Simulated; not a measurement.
# V_P in BP (F-43m), charge +3

How does the lattice of BP (F-43m) respond to V_P at charge +3, and which states lie at the filling edge? The model is a cell of 36 host atoms with 1 P taken out.

Program: an electronic-structure code. Level of theory: plane-wave PAW DFT, r2SCAN; relaxation and single points of a defect supercell at fixed charge in a uniform background. Results are calculated unless marked as measured.

### 1. Starting point

The cell holds 35 atoms: 18 B and 17 P. Its edges and angles: a = 6.415 Å, b = 9.623 Å, c = 9.623 Å, α = 60.0°, β = 60.0°, γ = 60.0°. It derives from BP (space group F-43m). Nearest the centre at fractional (0.375, 0.583, 0.583): B34 at 1.96 Å, B16 at 1.96 Å, B32 at 1.96 Å, B28 at 1.96 Å, P15 at 3.21 Å, P21 at 3.21 Å, P11 at 3.21 Å, P6 at 3.21 Å. The cell carries charge +3.

Screening for the image-charge correction: ε∞ = 9.31, ε0 = 9.42, computed on the host (DFPT, PBEsol, on the r2SCAN cell), and a cell off the functional's own equilibrium shifts the ionic part.

The cell's shortest repeat is 6.4 Å.

### 2. Relaxing the atoms, r2SCAN

Random displacements of about 0.05 Å break the site symmetry at the start, so that the relaxation can reach a distorted minimum if there is one. Forces are taken at one point at (¼, ¼, ¼). The cell holds 3 electrons fewer than the neutral one, with a uniform background that keeps it neutral on the whole.

qp3.relax/input.yaml reads:

```yaml
crystal:
  lattice:
    - [0.0, 4.53637082, 4.53637082]
    - [6.80455623, 0.0, 6.80455623]
    - [6.80455623, 6.80455623, 0.0]
  atoms:
    - { symbol: B, position: [0.0, 0.0, 0.0] }
    - { symbol: P, position: [0.375, 0.25, 0.25] }
    - { symbol: B, position: [0.0, 0.0, 0.33333333] }
    - { symbol: P, position: [0.375, 0.25, 0.58333333] }
    - { symbol: B, position: [0.0, 0.0, 0.66666667] }
    - { symbol: P, position: [0.375, 0.25, 0.91666667] }
    - { symbol: B, position: [0.0, 0.33333333, 0.0] }
    - { symbol: P, position: [0.375, 0.58333333, 0.25] }
    - { symbol: B, position: [0.0, 0.33333333, 0.33333333] }
    - { symbol: B, position: [0.0, 0.33333333, 0.66666667] }
    - { symbol: P, position: [0.375, 0.58333333, 0.91666667] }
    - { symbol: B, position: [0.0, 0.66666667, 0.0] }
    - { symbol: P, position: [0.375, 0.91666667, 0.25] }
    - { symbol: B, position: [0.0, 0.66666667, 0.33333333] }
    - { symbol: P, position: [0.375, 0.91666667, 0.58333333] }
    - { symbol: B, position: [0.0, 0.66666667, 0.66666667] }
    - { symbol: P, position: [0.375, 0.91666667, 0.91666667] }
    - { symbol: B, position: [0.5, 0.0, 0.0] }
    - { symbol: P, position: [0.875, 0.25, 0.25] }
    - { symbol: B, position: [0.5, 0.0, 0.33333333] }
    - { symbol: P, position: [0.875, 0.25, 0.58333333] }
    - { symbol: B, position: [0.5, 0.0, 0.66666667] }
    - { symbol: P, position: [0.875, 0.25, 0.91666667] }
    - { symbol: B, position: [0.5, 0.33333333, 0.0] }
    - { symbol: P, position: [0.875, 0.58333333, 0.25] }
    - { symbol: B, position: [0.5, 0.33333333, 0.33333333] }
    - { symbol: P, position: [0.875, 0.58333333, 0.58333333] }
    - { symbol: B, position: [0.5, 0.33333333, 0.66666667] }
    - { symbol: P, position: [0.875, 0.58333333, 0.91666667] }
    - { symbol: B, position: [0.5, 0.66666667, 0.0] }
    - { symbol: P, position: [0.875, 0.91666667, 0.25] }
    - { symbol: B, position: [0.5, 0.66666667, 0.33333333] }
    - { symbol: P, position: [0.875, 0.91666667, 0.58333333] }
    - { symbol: B, position: [0.5, 0.66666667, 0.66666667] }
    - { symbol: P, position: [0.875, 0.91666667, 0.91666667] }
  host:
    repeats: [2, 3, 3]
    atoms:
      - { symbol: B, position: [0.0, 0.0, 0.0] }
      - { symbol: P, position: [0.75, 0.75, 0.75] }
total_charge: 3
basis:
  ecutwfc: 500
  xc_grid: 2
hamiltonian:
  xc: r2scan
  pseudopotentials: { kind: paw, paw: { folder: soft_1 } }
kpoints:
  mp_grid: { grid: [1, 1, 1], shift: [0.25, 0.25, 0.25] }
scf:
  occupations: { method: fixed }
  max_iter: 80
output:
  forces: true
  charged_corrections:
    epsilon: 9.31
    static_epsilon: 9.42
    defect_position: [0.375, 0.583333, 0.583333]
relax:
  f_tol: 0.02
  max_steps: 80
  random_displacement: { amplitude: 0.05, seed: 7988 }
checkpoint:
  write: "../qp3.relax.run"
  compress: false
  write_wavefunctions: true
  write_every: 100000
```

Command:

```
> dft run input.yaml --threads 4 --pin off --max-ram 7536MiB --backend cpu --events-out ev --progress --plain --runs-dir out
```

Numbers of over 12 decimals in the logs are rounded to 6 here.

Log:

```text
[... repeated set-up lines and file paths are left out, and long positions are rounded to six places ...]
Engine: dft, x86_64-unknown-linux-gnu
Pseudopotentials: kind: paw
Pseudopotential: B, paw, valence charge 3, recommended cutoff 500 eV (meta_gga), soft_1/B.paw
Pseudopotential: P, paw, valence charge 5, recommended cutoff 500 eV (meta_gga), soft_1/P.paw
Functional definition: r2SCAN
  parameter k0 = 0.174
  parameter k1 = 0.065
  parameter a1 = 4.9479
  exchange = r2scan_x(k0 = k0, k1 = k1, a1 = a1)
  correlation = r2scan_c
Crystal: 35 atoms, lattice volume = 420.086 Å³
Basis set: ecut = 500 eV, 10687 PW (Γ), exchange–correlation on 96×144×144 points (8 copies of the dense FFT grid, shifted against one another)
Bands: 103, of which v1, the nominal top of the filled ones, is band 68 counted from 1 (67 counted from 0)
Symmetry: 1 space group operations
k-points: 1
Non-local potential: B, projectors of the file, l = 0: 2, l = 1: 2, l = 2: 1
Non-local potential: P, projectors of the file, l = 0: 2, l = 1: 2, l = 2: 1
PAW form: soft (Blöchl's): semilocal exchange-correlation on the pseudo side does not see the compensation charge
PAW frozen core: B, regenerated for the run's functional (the file was generated under x = pbe(κ = 0.804, μ = 0.219515), c = pbe(β = 0.066725))
PAW frozen core: P, regenerated for the run's functional (the file was generated under x = pbe(κ = 0.804, μ = 0.219515), c = pbe(β = 0.066725))
PAW one-centre angular grid: B, 302 points (default); XC on 223 of its mesh's 2233 points in the sphere
PAW one-centre angular grid: P, 302 points (default); XC on 160 Gauss nodes
Initial density: superposition of atomic densities (chi_scale 0.1, normalization cell, long waves kept (reshape's long-wave potential 0.02 eV rms))
Initial wavefunctions: pseudopotential atomic-orbital guess
Functional: x = r2scan, c = r2scan; τ floored in thin density (d = 2e-4 eV/Å³)
SCF iter   1: F=—  HF=-15766.256130 eV  |F-HF|=—  |Δ(HF+E_count)|=         —  Δρ=8.61e-2  dr2=3.79e1  dr2_τ=3.23e0  ethr=3.10e-3  ⟨swp⟩=5.0  Hψ=386  notcnv=0  defer=31
preconditioner: auto → Resta (q_TF=auto, 2.261 Å⁻¹)  ε∞=4.5  [insulator: Δε(μ)=0.169 eV  Ē_g=11.312 eV  n_scr=70 (ndim 8)  ℏωp=21.1 eV  f_vac=0.000  ε∞_Penn≈4.5]
SCF iter   2: F=—  HF=-15760.085555 eV  |F-HF|=—  |Δ(HF+E_count)|=    6.17e0  Δρ=4.09e-2  dr2=6.88e0  dr2_τ=1.96e-1  ethr=3.10e-3  ⟨swp⟩=3.0  Hψ=185  notcnv=0  defer=32
SCF iter   3: F=—  HF=-15759.505839 eV  |F-HF|=—  |Δ(HF+E_count)|=   5.80e-1  Δρ=1.34e-2  dr2=9.92e-1  dr2_τ=4.56e-2  ethr=3.10e-3  ⟨swp⟩=3.0  Hψ=128  notcnv=0  defer=33
SCF iter   4: F=—  HF=-15759.456065 eV  |F-HF|=—  |Δ(HF+E_count)|=   4.98e-2  Δρ=3.28e-3  dr2=6.67e-2  dr2_τ=2.54e-3  ethr=7.29e-4  ⟨swp⟩=3.0  Hψ=131  notcnv=0  defer=33
SCF iter   5: F=—  HF=-15759.462113 eV  |F-HF|=—  |Δ(HF+E_count)|=   6.05e-3  Δρ=9.97e-4  dr2=6.90e-3  dr2_τ=4.32e-4  ethr=4.91e-5  ⟨swp⟩=4.0  Hψ=198  notcnv=0  defer=33
SCF iter   6: F=—  HF=-15759.462527 eV  |F-HF|=—  |Δ(HF+E_count)|=   4.14e-4  Δρ=3.54e-4  dr2=5.29e-4  dr2_τ=3.18e-5  ethr=5.07e-6  ⟨swp⟩=2.0  Hψ=111  notcnv=0  defer=33
SCF iter   7: F=—  HF=-15759.462701 eV  |F-HF|=—  |Δ(HF+E_count)|=   1.74e-4  Δρ=1.02e-4  dr2=7.16e-5  dr2_τ=3.21e-6  ethr=3.89e-7  ⟨swp⟩=2.0  Hψ=117  notcnv=0  defer=33
SCF iter   8: F=-15759.462703 eV  HF=-15759.462705 eV  |F-HF|=1.18e-6  |Δ(HF+E_count)|=   4.03e-6  Δρ=2.78e-5  dr2=3.81e-6  dr2_τ=1.48e-7  ethr=7.35e-9  ⟨swp⟩=6.0  Hψ=342  notcnv=0
SCF 1 converged in 8 iterations: F = -15759.462703 eV  dr2 = 3.81e-6
  greatest PAW one-centre occupation: 0.765 electrons in one spin orbital (limit 2), on the P atom at site 22 (counted from 0), in its partial waves of l = 0
relax step   1: F+E_penalty+E_count = -15759.46270337 eV  Δ(F+E_penalty+E_count) = +0.000e0 eV  max|allowed force component| = 2.682e0 eV/Å  Δτ_max = 0.0000 Å  (8 SCF iters, dr2 threshold 1.00e-5 eV, accepted)
[... the SCF cycles and remarks between the steps are left out from here to the last step ...]
relax step   2: F+E_penalty+E_count = -15760.77160097 eV  Δ(F+E_penalty+E_count) = -1.309e0 eV  max|allowed force component| = 1.322e0 eV/Å  Δτ_max = 0.0839 Å  (5 SCF iters, dr2 threshold 1.00e-4 eV, accepted)
relax step   3: F+E_penalty+E_count = -15761.13974203 eV  Δ(F+E_penalty+E_count) = -3.681e-1 eV  max|allowed force component| = 1.451e-1 eV/Å  Δτ_max = 0.0505 Å  (5 SCF iters, dr2 threshold 1.00e-4 eV, accepted)
relax step   4: F+E_penalty+E_count = -15761.14773685 eV  Δ(F+E_penalty+E_count) = -7.995e-3 eV  max|allowed force component| = 4.128e-2 eV/Å  Δτ_max = 0.0195 Å  (5 SCF iters, dr2 threshold 1.32e-6 eV, accepted)
SCF iter   1: F=—  HF=-15761.148348 eV  |F-HF|=—  |Δ(HF+E_count)|=         —  Δρ=3.21e-4  dr2=4.98e-4  dr2_τ=1.41e-4  ethr=2.97e-6  ⟨swp⟩=5.0  Hψ=215  notcnv=0  defer=33
SCF iter   2: F=—  HF=-15761.148370 eV  |F-HF|=—  |Δ(HF+E_count)|=   2.18e-5  Δρ=1.62e-4  dr2=8.73e-5  dr2_τ=1.01e-6  ethr=3.66e-7  ⟨swp⟩=2.0  Hψ=132  notcnv=0  defer=33
SCF iter   3: F=—  HF=-15761.148354 eV  |F-HF|=—  |Δ(HF+E_count)|=   1.66e-5  Δρ=3.31e-5  dr2=3.19e-6  dr2_τ=1.74e-7  ethr=6.42e-8  ⟨swp⟩=2.0  Hψ=119  notcnv=0  defer=33
SCF iter   4: F=—  HF=-15761.148354 eV  |F-HF|=—  |Δ(HF+E_count)|=   9.03e-7  Δρ=6.47e-6  dr2=1.79e-7  dr2_τ=7.69e-9  ethr=2.35e-9  ⟨swp⟩=2.0  Hψ=135  notcnv=0  defer=33
SCF iter   5: F=-15761.148355 eV  HF=-15761.148355 eV  |F-HF|=8.20e-9  |Δ(HF+E_count)|=   9.35e-8  Δρ=1.96e-6  dr2=3.00e-8  dr2_τ=1.29e-9  ethr=7.35e-11  ⟨swp⟩=5.0  Hψ=335  notcnv=0
SCF 5 converged in 5 iterations: F = -15761.148355 eV  dr2 = 3.00e-8
relax step   5: F+E_penalty+E_count = -15761.14835455 eV  Δ(F+E_penalty+E_count) = -6.177e-4 eV  max|allowed force component| = 1.408e-2 eV/Å  Δτ_max = 0.0065 Å  (5 SCF iters, accepted)
NSCF: frozen V_eff on 1 k-points
the band table was solved once a step of the walk had ended and its energy, with any forces and stress, was formed, with the checks that follow a solve (718 applications of the Hamiltonian). They found nothing against the state; [...]
iter 1 solved again at ethr=2.21e-11 eV; its pass at ethr=3.10e-3 eV (dr2=3.00e-8 eV) is discarded
SCF iter   1: F=—  HF=-15761.148355 eV  |F-HF|=—  |Δ(HF+E_count)|=         —  Δρ=1.96e-6  dr2=3.00e-8  dr2_τ=1.29e-9  ethr=2.21e-11  ⟨swp⟩=1.0  Hψ=288  notcnv=0
SCF iter   2: F=-15761.148355 eV  HF=-15761.148355 eV  |F-HF|=3.59e-9  |Δ(HF+E_count)|=   1.82e-9  Δρ=1.06e-6  dr2=5.33e-9  dr2_τ=1.50e-10  ethr=2.21e-11  ⟨swp⟩=4.0  Hψ=253  notcnv=0
SCF 6 converged in 2 iterations: F = -15761.148355 eV  dr2 = 5.33e-9
NSCF: frozen V_eff on 1 k-points
the band table was solved once a step of the walk had ended and its energy, with any forces and stress, was formed, with the checks that follow a solve (447 applications of the Hamiltonian). They found nothing against the state; [...]
SCF converged after 2 iterations
Free energy (F): -15761.148355 eV
Harris-Foulkes:  -15761.148355 eV  (|F-HF|=3.59e-9)
Internal energy: -15761.148355 eV  (E = F + TS)
E sigma→0 (E₀):  -15761.148355 eV
Fermi energy:    7.676105 eV
--- Per-component energies (eV) ---
  E_band       = 238.822734
  E_kinetic    = 2024.468557
  E_local      = -1273.720030  (includes V_loc(G=0)·N_el)
  E_nonlocal   = 664.719317
  E_hartree    = 374.951040
  E_xc         = -1715.965951
  E_vxc        = -1836.211412  (∫ρ·V_xc dr)
  E_paw        = -11052.471199  (= ΣΔE_a)
  E_vpaw       = -173.837722  (= ΣTr[D̂ρ^β])
  E_aug_tail   = 0.000004  (compensation charges beyond the density's cutoff)
  E_vtau       = 83.502510  (kinetic-family band-sum trace: ∫τ·v_τ [+ j·A + Jᵃ·Aᵃ] dr)
  E_ewald      = -4781.253815
  E_core_change = -1.876278  (= ΣΔE_core)
  E_smearing   = -0.000000  (= −TS)
  E_closure    = -0.000000  (closes the sum)
  E_deformation_potential = 47.002113  (in the stress; not in F)
  Σ components = -15761.148355   (vs F -15761.148355, Δ=0.00e0)
--- Forces (eV/Å), atoms counted from 1 ---
  atom   1  B      0.00516269    -0.01110117     0.00698503
  atom   2  P      0.00197481     0.00262577    -0.00368313
  atom   3  B     -0.00267832    -0.00616780     0.00653784
  atom   4  P     -0.00119479     0.00466514    -0.00295317
  atom   5  B     -0.00454173    -0.00298266     0.00247370
  atom   6  P     -0.00293150     0.00186545     0.00122785
  atom   7  B      0.00276809    -0.00936315     0.00533585
  atom   8  P     -0.00181124    -0.00072547    -0.00212246
  atom   9  B     -0.00546786    -0.00800838     0.00344249
  atom  10  B      0.00053349     0.00100000    -0.00057460
  atom  11  P     -0.00178810     0.00230506    -0.00488027
  atom  12  B     -0.00149511    -0.00254091    -0.00128001
  atom  13  P      0.00724654     0.00127662    -0.00018383
  atom  14  B     -0.00220264    -0.00413661     0.00289344
  atom  15  P      0.00713769     0.00045050    -0.00208131
  atom  16  B      0.01351482    -0.00510710    -0.01400608
  atom  17  P     -0.00698730     0.00035889    -0.00002794
  atom  18  B     -0.00201831    -0.00212406     0.00062791
  atom  19  P      0.00318746     0.00665848    -0.00754655
  atom  20  B     -0.00564313    -0.00720583     0.00306518
  atom  21  P      0.00274823     0.00818595    -0.00509944
  atom  22  B      0.00662867    -0.00261890    -0.00100040
  atom  23  P     -0.00574347     0.00656455    -0.00906401
  atom  24  B      0.00311922    -0.00205713     0.00388985
  atom  25  P     -0.00074290     0.00318163     0.00169026
  atom  26  B     -0.00139797     0.00027701     0.00659708
  atom  27  P     -0.00099607     0.00616772     0.00247757
  atom  28  B     -0.00051771    -0.00159254     0.00040848
  atom  29  P     -0.01149909    -0.00051266     0.00369157
  atom  30  B      0.00719293    -0.00096683     0.00400713
  atom  31  P      0.00240652     0.00294956    -0.00424958
  atom  32  B     -0.00294755    -0.00058065    -0.00004665
  atom  33  P     -0.00550225     0.00928235    -0.00086189
  atom  34  B      0.00338040     0.00494315     0.00742162
  atom  35  P      0.00187324     0.00366356    -0.00050232
  max |Σ_I F_I| component: 2.61e-3 eV/Å
--- Charged-cell corrections in eV (Makov–Payne, q = +3.000 e, ε = 9.420) ---
  F (periodic)     = -15761.148355  (uncorrected; the corrections below are reported, never added to it)
  E_corr1          = +2.575698  (monopole, q²α_M/2εL)
  F Makov-Payne    = -15758.572656  (F + E_corr1; no measured alignment; for a localised charge, not one spread in a band: unchecked)
  no potential alignment in this run, which stands beside a crystal: run the host's input off dft write-host-input, and read the two finished runs by dft place-levels (neither reads a slab, a wire or a sheet, whose cell leaves a vacuum)
--- Band table (eV) ---
  k-point 0: bands = ["-7.2616", "-5.7182", "-5.5085", "-5.4097", [... 95 left out ...] "14.3561", "14.4369", "14.5992", "14.7959"]
--- Relaxed structure (5 steps of the walk, 5 accepted, 0 SCFs on fresh bases) ---
  F+E_penalty+E_count = -15761.14835455 eV   max|allowed force component| = 1.408e-2 eV/Å
  atoms:
    - { symbol: B, position: [0.007275, -0.005939, -0.003520] }
    - { symbol: P, position: [0.371148, 0.251595, 0.253490] }
    - { symbol: B, position: [0.001474, -0.000946, 0.332320] }
    - { symbol: P, position: [0.374664, 0.253262, 0.583848] }
    - { symbol: B, position: [-0.000287, -0.000760, 0.666641] }
    - { symbol: P, position: [0.372927, 0.250104, 0.918401] }
    - { symbol: B, position: [0.001543, 0.330088, 0.001212] }
    - { symbol: P, position: [0.374707, 0.581925, 0.255270] }
    - { symbol: B, position: [-0.000380, 0.332067, 0.334249] }
    - { symbol: B, position: [0.004189, 0.328146, 0.665908] }
    - { symbol: P, position: [0.371183, 0.581245, 0.919412] }
    - { symbol: B, position: [-0.000241, 0.664495, 0.001352] }
    - { symbol: P, position: [0.372959, 0.916339, 0.252163] }
    - { symbol: B, position: [0.004226, 0.663748, 0.330302] }
    - { symbol: P, position: [0.371168, 0.917387, 0.583228] }
    - { symbol: B, position: [-0.027354, 0.670476, 0.672412] }
    - { symbol: P, position: [0.377439, 0.915187, 0.917203] }
    - { symbol: B, position: [0.501732, -0.001737, 0.000413] }
    - { symbol: P, position: [0.874993, 0.249518, 0.251403] }
    - { symbol: B, position: [0.502950, -0.001624, 0.331538] }
    - { symbol: P, position: [0.871361, 0.252362, 0.584533] }
    - { symbol: B, position: [0.507109, -0.004869, 0.665427] }
    - { symbol: P, position: [0.872429, 0.249866, 0.920917] }
    - { symbol: B, position: [0.502987, 0.329276, 0.000545] }
    - { symbol: P, position: [0.871296, 0.582604, 0.254370] }
    - { symbol: B, position: [0.504387, 0.330587, 0.332736] }
    - { symbol: P, position: [0.880041, 0.580445, 0.582425] }
    - { symbol: B, position: [0.505170, 0.316081, 0.675488] }
    - { symbol: P, position: [0.881188, 0.579632, 0.916784] }
    - { symbol: B, position: [0.507193, 0.663250, -0.002757] }
    - { symbol: P, position: [0.872396, 0.919098, 0.251733] }
    - { symbol: B, position: [0.505076, 0.673414, 0.318328] }
    - { symbol: P, position: [0.881080, 0.914832, 0.581634] }
    - { symbol: B, position: [0.512095, 0.671302, 0.673359] }
    - { symbol: P, position: [0.875138, 0.915209, 0.917194] }
```

The job ended after 15 s (4 threads of AMD EPYC 7B13 (Zen 3), shared host; peak memory 0.84 GiB).

Step by step:

```csv
step,energy less that of the first step (eV),largest force component (eV/Å)
1,0.0000,2.6817
2,-1.3089,1.3216
3,-1.6770,0.1451
4,-1.6850,0.0413
5,-1.6857,0.0141
```

The atoms that moved most (Å, from the sites as typed, ahead of the random displacement, the mean shift of all atoms taken out):

```csv
atom,dx,dy,dz,length
B34,0.082,0.092,0.092,0.154
B16,0.070,-0.093,-0.093,0.149
B28,-0.052,0.075,-0.088,0.127
B32,-0.051,-0.088,0.075,0.126
B1,-0.059,0.001,-0.002,0.059
P8,0.031,0.026,-0.005,0.041
P4,0.031,-0.006,0.026,0.041
B30,-0.037,0.005,0.015,0.040
```

The relaxed structure:

```xyz
35
Lattice="0.0000 4.5364 4.5364 6.8046 0.0000 6.8046 6.8046 6.8046 0.0000" Properties=species:S:1:pos:R:3 pbc="T T T"
B    -0.0644    0.0091   -0.0074
P     3.4369    3.4086    3.3957
B     2.2548    2.2680    0.0002
P     5.6962    5.6724    3.4229
B     4.5310    4.5349   -0.0065
P     7.9512    7.9410    3.3936
B     2.2544    0.0153    2.2531
P     5.6967    3.4368    5.6596
B     4.5340    2.2727    2.2578
B     6.7641    4.5502    2.2519
P    10.2113    7.9400    5.6389
B     4.5308    0.0081    4.5205
P     7.9511    3.4077    7.9272
B     6.7641    2.2667    4.5357
P    10.2110    5.6524    7.9262
B     9.1378    4.4514    4.4382
P    12.4686    7.9534    7.9396
B    -0.0090    2.2789    2.2642
P     3.4085    5.6800    5.6671
B     2.2449    4.5375    2.2705
P     5.6947    7.9303    5.6700
B     4.4948    6.8284    2.2673
P     7.9667   10.2241    5.6579
B     2.2443    2.2854    4.5223
P     5.6952    5.6834    7.9169
B     4.5136    4.5522    4.5376
P     7.9128    7.9553    7.9419
B     6.7472    6.8880    4.4424
P    10.1824   10.2357    7.9415
B     4.4944    2.2821    6.8139
P     7.9670    5.6704   10.2116
B     6.7484    4.4573    6.8735
P    10.1828    7.9547   10.2219
B     9.1498    6.9050    6.8910
P    12.4687   10.2110   10.1975
```

The largest force component ends at 0.0141 eV/Å, within the tolerance of 0.02 eV/Å. The energy fell by 1.69 eV, counted from the randomly displaced start.

The atoms nearest to the centre after the run:

```csv
atom,distance (Å)
B32,2.082
B28,2.100
B16,2.108
B34,2.117
P8,3.165
P25,3.175
P4,3.175
P33,3.179
P21,3.185
P29,3.189
P27,3.194
P13,3.196
P15,3.202
P11,3.212
P6,3.216
```

[end of part 1 of 2]

[Logs are printed without paths, hosts, clocks, repeated set-up lines and the standing remarks that a program may print on its own settings, such as how far it seeks lower states.]

[Hosts, paths, dates, database ids (printed as entryN), source tags and the programs' standing remarks are cut or masked in the printed files.]

[A defect's name tells the site on which it was built; relaxed atoms can leave that site.]

[For some hosts the program warned that the k-mesh of the response run may be too coarse for force constants and the static dielectric constant; such warnings are not shown here.]
